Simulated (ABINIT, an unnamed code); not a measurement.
# A GW run on TlSe (I4/mcm) in ABINIT, with inputs changed

What do changed inputs do to GW on TlSe (I4/mcm)?

Main program and level: ABINIT 10.8.3; LDA and many-body steps on it, plane waves.

## Step 1: The structure

Symmetry: I4/mcm, No. 140, tetragonal system. The conventional cell has a = 8.020 Å, b = 8.020 Å, c = 6.971 Å, α = 90.00°, β = 90.00°, γ = 90.00°. Nearest to Tl lie 8 Se at 3.43 Å and 2 Tl at 3.49 Å. Nearest to Tl lie 4 Se at 2.67 Å. Nearest to Se lie 6 Tl at 2.67 to 3.43 Å. Farther neighbours and most contacts between anions are not listed.

The cell and positions come from the Crystallography Open Database and are kept as given unless a step says otherwise. Spin-orbit coupling is left out unless a step names it.

## Step 2: Screening, 2×2×2 mesh, 236 bands, screening to 141.5 eV

This step: ABINIT 10.8.3; RPA screening on LDA, plane waves, norm-conserving pseudopotentials.

The RPA dielectric matrix is built and inverted for each q.

run.abi

```
acell 3*1.0 Angstrom
rprim 
  -4.010000000000 4.010000000000 3.485500000000
  4.010000000000 -4.010000000000 3.485500000000
  4.010000000000 4.010000000000 -3.485500000000
ntypat 2
znucl 81 34
natom 8
typat 1 1 1 1 2 2 2 2
xred 
  0.250000000000 0.250000000000 0.000000000000
  0.750000000000 0.750000000000 0.000000000000
  0.750000000000 0.250000000000 0.500000000000
  0.250000000000 0.750000000000 0.500000000000
  0.678400000000 0.178400000000 0.856800000000
  0.178400000000 0.321600000000 0.500000000000
  0.321600000000 0.821600000000 0.143200000000
  0.821600000000 0.678400000000 0.500000000000
pp_dirpath "pseudos"
pseudos "Tl.upf, Se.upf"
ecut 48
ngkpt 2 2 2
nshiftk 1
shiftk 0 0 0
kptopt 1
chksymbreak 0
istwfk *1
occopt 1
irdwfk 1
optdriver 3
nband 236
ecuteps 5.2
inclvkb 2
awtr 1
symchi 1
indata_prefix "in"
outdata_prefix "out"
tmpdata_prefix "tmp"
```

The run is started by

```console
$ OMP_NUM_THREADS=1 mpirun -n 16 abinit run.abi > log
```

What it wrote:

```text
.Version 10.8.3 of ABINIT. v10.8.2 released Aug 2026.

 Symmetries : space group I4/m c m (#140); Bravais tI (body-center tetrag.)
[... echo of the input left out ...]
== DATASET  1 ==================================================================
-   mpi_nproc: 16, omp_nthreads: 1 (-1 if OMP is not activated)

--- !DatasetInfo
iteration_state: {dtset: 1, }
dimensions: {natom: 8, nkpt: 4, mband: 236, nsppol: 1, nspinor: 1, nspden: 1, mpw: 24073, }
cutoff_energies: {ecut:  48.0, pawecutdg:  -1.0, }
electrons: {nelect:   1.80000000E+02, charge:   0.00000000E+00, occopt:   1.00000000E+00, tsmear:   1.00000000E-02, }

 SCREENING: Calculation of the susceptibility and dielectric matrices

 Based on a program developped by R.W. Godby, V. Olevano, G. Onida, and L. Reining.
 Incorporated in ABINIT by V. Olevano, G.-M. Rignanese, and M. Torrent.
.Using double precision arithmetic ; gwpc =  8

[... cell and pseudopotentials left out ...]
--------------------------------------------------------------------------------

 ==== K-mesh for the wavefunctions ====
 Number of points in the irreducible wedge :     4
[... list of points left out ...]
 Together with 16 symmetry operations and time-reversal symmetry
 yields     8 points in the full Brillouin Zone.

 ==== Q-mesh for the screening function ====
 Number of points in the irreducible wedge :     4
[... list of points left out ...]
 Together with 16 symmetry operations and time-reversal symmetry
 yields     8 points in the full Brillouin Zone.

 setmesh: FFT mesh size selected  =    54x   54x   54
          total number of points  =       157464

 vcoul_init : cutoff-mode = AUXILIARY_FUNCTION
 q-points for optical limit:   1
     1)      0.000010    0.000020    0.000030

- screening: taking advantage of time-reversal symmetry
- Maximum band index for partially occupied states nbvw = 90
- Remaining bands to be divided among processors   nbcw = 146
- Number of bands treated by each node ~9

 Number of electrons calculated from density =  180.0000; Expected =  180.0000
 average of density, n =  0.118977
 r_s =    1.2613
 omega_plasma =   33.2726 [eV]

 calculating chi0 at frequencies [eV] :
  1    0.000000E+00    0.000000E+00
  2    0.000000E+00    3.327259E+01

--------------------------------------------------------------------------------
  q-point number  1        q = ( 0.000000, 0.000000, 0.000000) [r.l.u.]
--------------------------------------------------------------------------------
[... chi0 elements left out ...]
 For q-point:  0.000010 0.000020 0.000030
  dielectric constant =  11.0630
  dielectric constant without local fields =  12.9697

  Average fulfillment of the sum rule on Im[epsilon] for q-point    1 :     34.97  [%]
[... wings left out ...]
  q-point number  2        q = ( 0.500000, 0.000000, 0.000000) [r.l.u.]
--------------------------------------------------------------------------------
[... chi0 elements left out ...]
  Average fulfillment of the sum rule on Im[epsilon] for q-point    2 :     38.34  [%]

 [... 2 further q-points ...]
```

Elapsed: 2.6 min, on 16 MPI ranks of Arm Neoverse V2, shared host; peak memory 23 GiB.

This step gave:

```yaml
eps_infinity_with_local_fields_on_this_mesh_along_the_program_s_q_direction: 11.06
the_same_without_local_fields: 12.97
plasma_frequency: 33.27 eV
plane_waves_in_the_screening_matrix: 855
```

Local fields lower ε∞ by 15 %. On a Γ-centred mesh this coarse the value itself is usually too large, while a short band sum pulls it down.

## Step 3: Base

The self-energy is evaluated for the states that the input lists, and the levels follow from it, in one-shot runs by the linearised quasiparticle equation.

This step: G0W0 on LDA, plane waves, norm-conserving pseudopotentials.

run.abi, as its differences from that of step 2:

```diff
@@ -29,8 +29,17 @@
 irdwfk 1
-optdriver 3
+optdriver 4
 nband 236
+gwcalctyp 0
+ecutsigx 48
+symsigma 1
+nkptgw 2
+kptgw 
+  0.5000000000 0.5000000000 0.5000000000
+  0.0000000000 0.0000000000 0.0000000000
+bdgw 
+  89 92
+  89 92
 ecuteps 5.2
-inclvkb 2
-awtr 1
-symchi 1
+irdscr 1
+ppmodel 1
 indata_prefix "in"
```

What it wrote:

```text
.Version 10.8.3 of ABINIT. v10.8.2 released Aug 2026.

 Symmetries : space group I4/m c m (#140); Bravais tI (body-center tetrag.)
[... echo of the input left out ...]
== DATASET  1 ==================================================================
-   mpi_nproc: 16, omp_nthreads: 1 (-1 if OMP is not activated)

--- !DatasetInfo
iteration_state: {dtset: 1, }
dimensions: {natom: 8, nkpt: 4, mband: 236, nsppol: 1, nspinor: 1, nspden: 1, mpw: 24073, }
cutoff_energies: {ecut:  48.0, pawecutdg:  -1.0, }
electrons: {nelect:   1.80000000E+02, charge:   0.00000000E+00, occopt:   1.00000000E+00, tsmear:   1.00000000E-02, }

 SIGMA: Calculation of the GW corrections

 Based on a program developped by R.W. Godby, V. Olevano, G. Onida, and L. Reining.
 Incorporated in ABINIT by V. Olevano, G.-M. Rignanese, and M. Torrent.
.Using double precision arithmetic ; gwpc =  8

[... cell and pseudopotentials left out ...]
--------------------------------------------------------------------------------

 ==== K-mesh for the wavefunctions ====
 Number of points in the irreducible wedge :     4
[... list of points left out ...]
 Together with 16 symmetry operations and time-reversal symmetry
 yields     8 points in the full Brillouin Zone.

 ==== Q-mesh for screening function ====
 Number of points in the irreducible wedge :     4
[... list of points left out ...]
 Together with 16 symmetry operations and time-reversal symmetry
 yields     8 points in the full Brillouin Zone.

 vcoul_init : cutoff-mode = AUXILIARY_FUNCTION
 q-points for optical limit:   1
     1)      0.000010    0.000020    0.000030
 setmesh: FFT mesh size selected  =    72x   72x   72
          total number of points  =       373248

 Number of electrons calculated from density =  180.0000; Expected =  180.0000
 average of density, n =  0.118977
 r_s =    1.2613
 omega_plasma =   33.2726 [eV]

 === KS Band Gaps ===
  >>>> For spin  1
   Minimum direct gap =   0.4476 [eV], located at k-point      :   0.5000  0.5000  0.5000
   Fundamental gap    =   0.4476 [eV], Top of valence bands at :   0.5000  0.5000  0.5000
                                       Bottom of conduction at :   0.5000  0.5000  0.5000
 SIGMA fundamental parameters:
 PLASMON POLE MODEL  1
 number of plane-waves for SigmaX                24073
 number of plane-waves for SigmaC and W            855
 number of plane-waves for wavefunctions         24073
 number of bands                                   236
 number of independent spin polarizations            1
 number of spinorial components                      1
 number of k-points in IBZ                           4
 number of q-points in IBZ                           4
 number of symmetry operations                      16
 number of k-points in BZ                            8
 number of q-points in BZ                            8
 number of frequencies for dSigma/dE                 9
 frequency step for dSigma/dE [eV]                0.25
 number of omega for Sigma on real axis              0
 max omega for Sigma on real axis  [eV]           0.00
 zcut for avoiding poles [eV]                     0.10

 EPSILON^-1 parameters (SCR file):
 dimension of the eps^-1 matrix on file            855
 dimension of the eps^-1 matrix used               855
 number of plane-waves for wavefunctions         24073
 number of bands                                   236
 number of q-points in IBZ                           4
 number of frequencies                               2
 number of real frequencies                          1
 number of imag frequencies                          1

 matrix elements of self-energy operator (all in [eV])

 Perturbative Calculation

--- !SelfEnergy_ee
iteration_state: {dtset: 1, }
kpoint     : [   0.500,    0.500,    0.500, ]
spin       : 1
KS_gap     :    0.448
QP_gap     :    0.788
Delta_QP_KS:    0.341
data: !SigmaeeData |
     Band     E0 <VxcDFT>   SigX SigC(E0)      Z dSigC/dE  Sig(E)    E-E0       E
       89   5.364 -14.204 -16.189   2.488   0.790  -0.266 -13.807   0.397   5.761
       90   6.393 -14.987 -15.973   1.678   0.803  -0.245 -14.432   0.555   6.948
       91   6.841 -10.718  -6.866  -2.768   0.827  -0.209  -9.822   0.896   7.736
       92   7.595 -14.750 -10.675  -2.494   0.807  -0.239 -13.474   1.276   8.872

--- !SelfEnergy_ee
iteration_state: {dtset: 1, }
kpoint     : [   0.000,    0.000,    0.000, ]
spin       : 1
KS_gap     :    1.943
QP_gap     :    2.715
Delta_QP_KS:    0.773
data: !SigmaeeData |
     Band     E0 <VxcDFT>   SigX SigC(E0)      Z dSigC/dE  Sig(E)    E-E0       E
       89   5.140 -14.744 -15.834   1.795   0.796  -0.257 -14.183   0.561   5.701
       90   5.407 -14.367 -16.266   2.403   0.791  -0.264 -13.968   0.398   5.806
       91   7.350 -14.219 -10.446  -2.324   0.808  -0.237 -13.048   1.171   8.521
       92   8.023 -15.212 -10.948  -2.550   0.797  -0.255 -13.847   1.365   9.388

== END DATASET(S) ==============================================================
================================================================================

 -outvars: echo values of variables after computation  --------
           etotal      0.0000000000E+00
            nband         236
             nkpt           4
          spgroup         140
 [... the other variables as echoed above ...]

 Calculation completed.
```

It took 21 s on 16 MPI ranks; peak memory 8.8 GiB; 5.5 min of CPU time.

Numbers from this step:

```yaml
g0w0_gap_on_the_points_computed: 0.7880 eV
starting_gap_on_the_mesh: 0.4476 eV
k_of_the_valence_top: 0.5, 0.5, 0.5
k_of_the_conduction_bottom: 0.5, 0.5, 0.5
z_at_the_valence_top: 0.803
z_at_the_conduction_bottom: 0.827
least_direct_g0w0_gap_on_the_computed_points: 0.7880 eV
```

The gap on the mesh goes from 0.45 eV to 0.79 eV, a correction of +0.34 eV.

## Step 4: Scissors in G

run.abi, as its differences from that of step 3:

```diff
@@ -44,2 +44,3 @@
 ppmodel 1
+mbpt_sciss 1.0 eV
 indata_prefix "in"
```

What it wrote:

```text
.Version 10.8.3 of ABINIT. v10.8.2 released Aug 2026.

 Symmetries : space group I4/m c m (#140); Bravais tI (body-center tetrag.)
[... echo of the input left out ...]
== DATASET  1 ==================================================================
-   mpi_nproc: 16, omp_nthreads: 1 (-1 if OMP is not activated)

--- !DatasetInfo
iteration_state: {dtset: 1, }
dimensions: {natom: 8, nkpt: 4, mband: 236, nsppol: 1, nspinor: 1, nspden: 1, mpw: 24073, }
cutoff_energies: {ecut:  48.0, pawecutdg:  -1.0, }
electrons: {nelect:   1.80000000E+02, charge:   0.00000000E+00, occopt:   1.00000000E+00, tsmear:   1.00000000E-02, }

 SIGMA: Calculation of the GW corrections

 Based on a program developped by R.W. Godby, V. Olevano, G. Onida, and L. Reining.
 Incorporated in ABINIT by V. Olevano, G.-M. Rignanese, and M. Torrent.
.Using double precision arithmetic ; gwpc =  8

[... cell and pseudopotentials left out ...]
--------------------------------------------------------------------------------

 ==== K-mesh for the wavefunctions ====
 Number of points in the irreducible wedge :     4
[... list of points left out ...]
 Together with 16 symmetry operations and time-reversal symmetry
 yields     8 points in the full Brillouin Zone.

 ==== Q-mesh for screening function ====
 Number of points in the irreducible wedge :     4
[... list of points left out ...]
 Together with 16 symmetry operations and time-reversal symmetry
 yields     8 points in the full Brillouin Zone.

 vcoul_init : cutoff-mode = AUXILIARY_FUNCTION
 q-points for optical limit:   1
     1)      0.000010    0.000020    0.000030
 setmesh: FFT mesh size selected  =    72x   72x   72
          total number of points  =       373248

 Number of electrons calculated from density =  180.0000; Expected =  180.0000
[...]
max omega for Sigma on real axis  [eV]           0.00
 zcut for avoiding poles [eV]                     0.10
 scissor energy [eV]                              1.00

 EPSILON^-1 parameters (SCR file):
 dimension of the eps^-1 matrix on file            855
 dimension of the eps^-1 matrix used               855
 number of plane-waves for wavefunctions         24073
 number of bands                                   236
 number of q-points in IBZ                           4
 number of frequencies                               2
 number of real frequencies                          1
 number of imag frequencies                          1

 matrix elements of self-energy operator (all in [eV])

 Perturbative Calculation

--- !SelfEnergy_ee
iteration_state: {dtset: 1, }
kpoint     : [   0.500,    0.500,    0.500, ]
spin       : 1
KS_gap     :    0.448
QP_gap     :    0.870
Delta_QP_KS:    0.423
data: !SigmaeeData |
     Band     E0 <VxcDFT>   SigX SigC(E0)      Z dSigC/dE  Sig(E)    E-E0       E
       89   5.364 -14.204 -16.189   2.544   0.792  -0.263 -13.761   0.442   5.806
       90   6.393 -14.987 -15.973   1.744   0.806  -0.241 -14.377   0.611   7.004
       91   6.841 -10.718  -6.866  -2.811   0.829  -0.206  -9.685   1.033   7.874
[...]
--- !SelfEnergy_ee
iteration_state: {dtset: 1, }
kpoint     : [   0.000,    0.000,    0.000, ]
spin       : 1
KS_gap     :    1.943
QP_gap     :    2.807
Delta_QP_KS:    0.864
data: !SigmaeeData |
     Band     E0 <VxcDFT>   SigX SigC(E0)      Z dSigC/dE  Sig(E)    E-E0       E
[...]
91   7.350 -14.219 -10.446  -2.391   0.812  -0.232 -12.909   1.310   8.660
       92   8.023 -15.212 -10.948  -2.616   0.800  -0.251 -13.693   1.519   9.542

== END DATASET(S) ==============================================================
================================================================================

 -outvars: echo values of variables after computation  --------
           etotal      0.0000000000E+00
            nband         236
             nkpt           4
          spgroup         140
 [... the other variables as echoed above ...]

 Calculation completed.
```

Wall time 21 s (16 MPI ranks); peak memory 8.8 GiB.

Numbers from this step:

```
G0W0 gap on the points computed              : 0.8700 eV
starting gap on the mesh                     : 0.4476 eV
k of the valence top                         : 0.5, 0.5, 0.5
k of the conduction bottom                   : 0.5, 0.5, 0.5
Z at the valence top                         : 0.806
Z at the conduction bottom                   : 0.829
least direct G0W0 gap on the computed points : 0.8700 eV
```

(Part 1 of 2 ends here.)

[Paths, hosts, dates, memory and timing lines, banners, echoed tables and standing remarks are left out of the program output.]

[Logs are printed without paths, hosts, clocks, repeated set-up lines and the standing remarks that a program may print on its own settings, such as how far it seeks lower states.]

[Runs of the session that timed out or met a known fault of the program may be left out.]

[Hosts, paths, dates, database ids (printed as entryN), source tags and the programs' standing remarks are cut or masked in the printed files.]

[G0W0 gaps are taken among the corrected bands and points alone; a level outside them can change the order at an edge.]

[Where the unnamed code stands beside ABINIT at settings called matched, ABINIT's density can come from a denser mesh and the files from another edition; pairs whose starting gaps differed by over 0.03 eV were left out, so agreement reads better than it is.]
